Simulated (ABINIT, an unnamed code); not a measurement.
# A GW chain in ABINIT: AlP (F-43m)

How does a plane-wave GW calculation on AlP (F-43m) run from the first input to the gap?

Calculated with ABINIT 10.8.3; PBE and many-body steps on it, plane waves.

Most raw output is cut from this account.

## (1) Starting point

It takes space group F-43m (No. 216, cubic). The conventional cell has a = 5.473 Å, b = 5.473 Å, c = 5.473 Å, α = 90.00°, β = 90.00°, γ = 90.00°. Al has 4 P at 2.37 Å nearest. Nearest to P lie 4 Al at 2.37 Å. Farther neighbours are not listed.

The cell and positions are those that the Materials Project relaxed with its own functionals (PBE, PBE+U or r2SCAN), kept fixed.

## (2) Ground state

This step: ABINIT 10.8.3; DFT, PBE, plane waves, norm-conserving pseudopotentials.

The ground-state density comes first.

Input file run.abi:

```
acell 3*1.0 Angstrom
rprim 
  -0.000000000000 2.736483713000 2.736483713000
  2.736483713000 -0.000000000000 2.736483713000
  2.736483713000 2.736483713000 -0.000000000000
ntypat 2
znucl 13 15
natom 2
typat 1 2
xred 
  0.000000000000 0.000000000000 0.000000000000
  0.750000000000 0.750000000000 0.750000000000
pp_dirpath "pseudos"
pseudos "Al.upf, P.upf"
ecut 18
ngkpt 6 6 6
nshiftk 1
shiftk 0 0 0
kptopt 1
chksymbreak 0
nband 9
occopt 1
tolvrs 1e-10
nstep 60
prtwf 0
optforces 0
optstress 0
indata_prefix "in"
outdata_prefix "out"
tmpdata_prefix "tmp"
```

Launch:

```sh
$ OMP_NUM_THREADS=1 mpirun -n 8 abinit run.abi > log
```

Wall time 2.5 s (8 MPI ranks of Arm Neoverse V2, shared host); peak memory 0.07 GiB; 19 s of CPU time.

This step gave:

```
total energy               : -252.7480 eV
gap                        : 1.588 eV
k of the valence top       : 0, 0, 0
k of the conduction bottom : 0.5, 0.5, 0
least direct gap           : 3.223 eV
```

The gap is indirect, with the least direct gap 1.64 eV higher.

## (3) Bands along the symmetry lines

Levels along a band path, at the cheap level, show where the edges lie and whether the meshes to come will hold them.

Input file run.abi:

```
acell 3*1.0 Angstrom
rprim 
  -0.000000000000 2.736483713000 2.736483713000
  2.736483713000 -0.000000000000 2.736483713000
  2.736483713000 2.736483713000 -0.000000000000
ntypat 2
znucl 13 15
natom 2
typat 1 2
xred 
  0.000000000000 0.000000000000 0.000000000000
  0.750000000000 0.750000000000 0.750000000000
pp_dirpath "pseudos"
pseudos "Al.upf, P.upf"
ecut 18
iscf -2
irdden 1
kptopt 0
nkpt 50
kpt 
  0.00000000 0.00000000 0.00000000
  -0.06250000 -0.06250000 0.00000000
  -0.12500000 -0.12500000 0.00000000
  -0.18750000 -0.18750000 0.00000000
  -0.25000000 -0.25000000 0.00000000
  -0.31250000 -0.31250000 0.00000000
  -0.37500000 -0.37500000 0.00000000
  -0.43750000 -0.43750000 0.00000000
  -0.50000000 -0.50000000 0.00000000
  -0.48437500 -0.48437500 0.03125000
  -0.46875000 -0.46875000 0.06250000
  -0.45312500 -0.45312500 0.09375000
  -0.43750000 -0.43750000 0.12500000
  -0.42187500 -0.42187500 0.15625000
  -0.40625000 -0.40625000 0.18750000
  -0.39062500 -0.39062500 0.21875000
  -0.37500000 -0.37500000 0.25000000
  -0.37500000 0.00000000 0.37500000
  -0.32812500 0.00000000 0.32812500
  -0.28125000 0.00000000 0.28125000
  -0.23437500 0.00000000 0.23437500
  -0.18750000 0.00000000 0.18750000
  -0.14062500 0.00000000 0.14062500
  -0.09375000 0.00000000 0.09375000
  -0.04687500 0.00000000 0.04687500
  0.00000000 0.00000000 0.00000000
  0.00000000 0.00000000 0.06250000
  0.00000000 0.00000000 0.12500000
  0.00000000 0.00000000 0.18750000
  0.00000000 0.00000000 0.25000000
  0.00000000 0.00000000 0.31250000
  0.00000000 0.00000000 0.37500000
  0.00000000 0.00000000 0.43750000
  0.00000000 0.00000000 0.50000000
  -0.06250000 -0.03125000 0.46875000
  -0.12500000 -0.06250000 0.43750000
  -0.18750000 -0.09375000 0.40625000
  -0.25000000 -0.12500000 0.37500000
  -0.31250000 -0.15625000 0.34375000
  -0.37500000 -0.18750000 0.31250000
  -0.43750000 -0.21875000 0.28125000
  -0.50000000 -0.25000000 0.25000000
  -0.50000000 -0.28125000 0.21875000
  -0.50000000 -0.31250000 0.18750000
  -0.50000000 -0.34375000 0.15625000
  -0.50000000 -0.37500000 0.12500000
  -0.50000000 -0.40625000 0.09375000
  -0.50000000 -0.43750000 0.06250000
  -0.50000000 -0.46875000 0.03125000
  -0.50000000 -0.50000000 0.00000000
istwfk *1
nband 11
nbdbuf 2
tolwfr 1e-08
nstep 40
prtwf 0
prtvol 0
indata_prefix "in"
outdata_prefix "out"
tmpdata_prefix "tmp"
```

Wall time 3.2 s (8 MPI ranks); peak memory 0.44 GiB; 24 s of CPU time.

This step gave:

| Item | Value |
| --- | --- |
| gap | 1.588 eV |
| k of the valence top | 0, 0, 0 |
| k of the conduction bottom | -0.5, -0.5, 0 |
| least direct gap | 3.223 eV |

The gap is 1.588 eV, as in the run before at this level.

The electronic bands at the labelled points (eV, zero at the top of the highest filled band; v1 is the highest filled band, c1 the lowest empty one):

| point | v4 | v3 | v2 | v1 | c1 | c2 | c3 | c4 |
| --- | --- | --- | --- | --- | --- | --- | --- | --- |
| Γ | -11.47 | 0.00 | 0.00 | 0.00 | 3.22 | 4.55 | 4.55 | 4.55 |
| halfway | -10.59 | -2.89 | -1.28 | -1.28 | 2.86 | 4.07 | 7.05 | 7.05 |
| X | -9.15 | -5.28 | -2.09 | -2.09 | 1.59 | 2.47 | 10.99 | 10.99 |
| halfway | -9.14 | -5.20 | -2.66 | -2.00 | 1.96 | 3.20 | 9.91 | 10.24 |
| U | -9.18 | -5.00 | -3.39 | -1.72 | 2.44 | 5.10 | 8.42 | 8.69 |
| jump to K | -9.18 | -5.00 | -3.39 | -1.72 | 2.44 | 5.10 | 8.42 | 8.69 |
| halfway | -10.51 | -3.42 | -1.93 | -0.42 | 4.26 | 5.24 | 5.48 | 6.16 |
| Γ | -11.47 | 0.00 | 0.00 | 0.00 | 3.22 | 4.55 | 4.55 | 4.55 |
| halfway | -10.82 | -3.16 | -0.44 | -0.44 | 3.29 | 5.13 | 5.13 | 6.88 |
| L | -9.81 | -5.50 | -0.76 | -0.76 | 2.78 | 4.81 | 4.81 | 8.25 |
| halfway | -9.50 | -5.14 | -2.58 | -1.47 | 3.94 | 4.52 | 6.86 | 7.67 |
| W | -9.10 | -4.90 | -3.15 | -2.79 | 4.32 | 5.90 | 6.14 | 6.35 |
| halfway | -9.13 | -5.12 | -2.63 | -2.49 | 2.66 | 3.58 | 8.61 | 8.98 |
| X | -9.15 | -5.28 | -2.09 | -2.09 | 1.59 | 2.47 | 10.99 | 10.99 |

## (4) Empty states on the mesh, 6×6×6 mesh, 756 bands

The sums over transitions need many empty states on a uniform mesh; this step solves for them.

Input file run.abi:

```
acell 3*1.0 Angstrom
rprim 
  -0.000000000000 2.736483713000 2.736483713000
  2.736483713000 -0.000000000000 2.736483713000
  2.736483713000 2.736483713000 -0.000000000000
ntypat 2
znucl 13 15
natom 2
typat 1 2
xred 
  0.000000000000 0.000000000000 0.000000000000
  0.750000000000 0.750000000000 0.750000000000
pp_dirpath "pseudos"
pseudos "Al.upf, P.upf"
ecut 18
ngkpt 6 6 6
nshiftk 1
shiftk 0 0 0
kptopt 1
chksymbreak 0
irdden 1
istwfk *1
nband 756
prtvol 0
optdriver 6
gwr_task "HDIAGO"
paral_kgb 0
occopt 1
indata_prefix "in"
outdata_prefix "out"
tmpdata_prefix "tmp"
```

Run time: 5.8 s. Hardware: 8 MPI ranks; peak memory 0.95 GiB.

Numbers from this step:

- gap: 1.587 eV
- k of the valence top: 0, 0, 0
- k of the conduction bottom: 0.5, 0.5, 0
- least direct gap: 3.223 eV
- k points computed: 16
- lowest point of the top converged band, above the valence top: 383.3628 eV

On this mesh the gap is 1.587 eV.

## (5) Screening, 6×6×6 mesh, 748 bands, screening to 435.4 eV

The RPA dielectric matrix is built and inverted for each q.

This step: RPA screening on PBE, plane waves, norm-conserving pseudopotentials.

run.abi, as its differences from that of step 4:

```diff
@@ -20,10 +20,11 @@
 chksymbreak 0
-irdden 1
 istwfk *1
-nband 756
-prtvol 0
-optdriver 6
-gwr_task "HDIAGO"
-paral_kgb 0
 occopt 1
+irdwfk 1
+optdriver 3
+nband 748
+ecuteps 16
+inclvkb 2
+awtr 1
+symchi 1
 indata_prefix "in"
```

It took 18 min on 8 MPI ranks; peak memory 8.3 GiB.

Numbers from this step:

```yaml
eps_infinity_with_local_fields_on_this_mesh_along_the_program_s_q_direction: 8.330
the_same_without_local_fields: 9.586
plasma_frequency: 16.41 eV
plane_waves_in_the_screening_matrix: 869
```

Local fields lower ε∞ by 13 %.

## (6) Self-energy, 6×6×6 mesh, 748 bands, screening to 435.4 eV

The self-energy is evaluated for the states that the input lists, and the levels follow from it, in one-shot runs by the linearised quasiparticle equation.

This step: G0W0 on PBE, plane waves, norm-conserving pseudopotentials.

run.abi, as its differences from that of step 5:

```diff
@@ -23,8 +23,17 @@
 irdwfk 1
-optdriver 3
+optdriver 4
 nband 748
+gwcalctyp 0
+ecutsigx 18
+symsigma 1
+nkptgw 2
+kptgw 
+  0.0000000000 0.0000000000 0.0000000000
+  0.5000000000 0.5000000000 0.0000000000
+bdgw 
+  2 8
+  3 6
 ecuteps 16
-inclvkb 2
-awtr 1
-symchi 1
+irdscr 1
+ppmodel 1
 indata_prefix "in"
```

Run time: 12 min. Hardware: 8 MPI ranks; peak memory 10 GiB; 1.5 h of CPU time.

Numbers from this step:

```
G0W0 gap on the points computed              : 2.443 eV
starting gap on the mesh                     : 1.587 eV
k of the valence top                         : 0, 0, 0
k of the conduction bottom                   : 0.5, 0.5, 0
Z at the valence top                         : 0.764
Z at the conduction bottom                   : 0.793
least direct G0W0 gap on the computed points : 4.139 eV
```

The gap on the mesh goes from 1.59 eV to 2.44 eV, a correction of +0.86 eV.

Limits: finite bands, cutoff and mesh. v1 is the top filled band, c1 the lowest empty one. The levels before and after the correction (eV, zero at the valence-band top of each column):

|  | conduction bottom | valence top |
| --- | --- | --- |
| Kohn-Sham | 1.59 | 0.00 |
| G0W0 | 2.44 | 0.00 |

|  | level | energy (eV) |
| --- | --- | --- |
| Kohn-Sham | Γ v3-v1 | 0.000 |
| Kohn-Sham | Γ c1 | 3.223 |
| Kohn-Sham | Γ c2-c4 | 4.548 |
| Kohn-Sham | (0.5 0.5 0) v2-v1 | -2.091 |
| Kohn-Sham | (0.5 0.5 0) c1 | 1.587 |
| Kohn-Sham | (0.5 0.5 0) c2 | 2.472 |
| G0W0 | Γ v3-v1 | 0.000 |
| G0W0 | Γ c1 | 4.139 |
| G0W0 | Γ c2-c4 | 5.554 |
| G0W0 | (0.5 0.5 0) v2-v1 | -2.170 |
| G0W0 | (0.5 0.5 0) c1 | 2.443 |
| G0W0 | (0.5 0.5 0) c2 | 3.437 |

## (7) Where the time went

Times are wall times on 8 MPI ranks of Arm Neoverse V2, shared host, good to a factor of about two.

| step | time | share | memory (GiB) |
| --- | --- | --- | --- |
| ground state | 2.5 s | 0 % | 0.07 |
| bands along the symmetry lines | 3.2 s | 0 % | 0.44 |
| empty states on the mesh | 5.8 s | 0 % | 0.95 |
| screening | 18 min | 61 % | 8.3 |
| self-energy | 12 min | 39 % | 10 |

## (8) Summary of results

```json
{
 "PBE gap": "1.59 eV, indirect",
 "G0W0 gap on the mesh": "2.44 eV",
 "GW settings": "6×6×6 mesh, 748 bands, screening to 435.4 eV, Godby-Needs plasmon pole",
 "known limits": "not at the basis limit"
}
```

**Reading.** G0W0 moves the gap on the mesh from 1.59 eV to 2.44 eV (+0.86 eV), with Z of 0.76 and 0.79 at the edges. Local fields lower the RPA ε∞ on this mesh from 9.59 to 8.33. Only 2 of the mesh's irreducible points were corrected, so a valley elsewhere could overtake. The dearest step here is «screening». Bands and cutoff are finite, so the gap is not at the basis limit. The miss can reach some tenths of an eV and take either sign; the mesh is an error of its own. In the G0W0 run levels were corrected at 2 k points alone, so a gap called «on the mesh» is the least over those, and an edge elsewhere would be missed.

[Paths, hosts, dates, memory and timing lines, banners, echoed tables and standing remarks are left out of the program output.]

[Logs are printed without paths, hosts, clocks, repeated set-up lines and the standing remarks that a program may print on its own settings, such as how far it seeks lower states.]

[Runs of the session that timed out or met a known fault of the program may be left out.]

[Hosts, paths, dates, database ids (printed as entryN), source tags and the programs' standing remarks are cut or masked in the printed files.]

[G0W0 gaps are taken among the corrected bands and points alone; a level outside them can change the order at an edge.]

[Where the unnamed code stands beside ABINIT at settings called matched, ABINIT's density can come from a denser mesh and the files from another edition; pairs whose starting gaps differed by over 0.03 eV were left out, so agreement reads better than it is.]
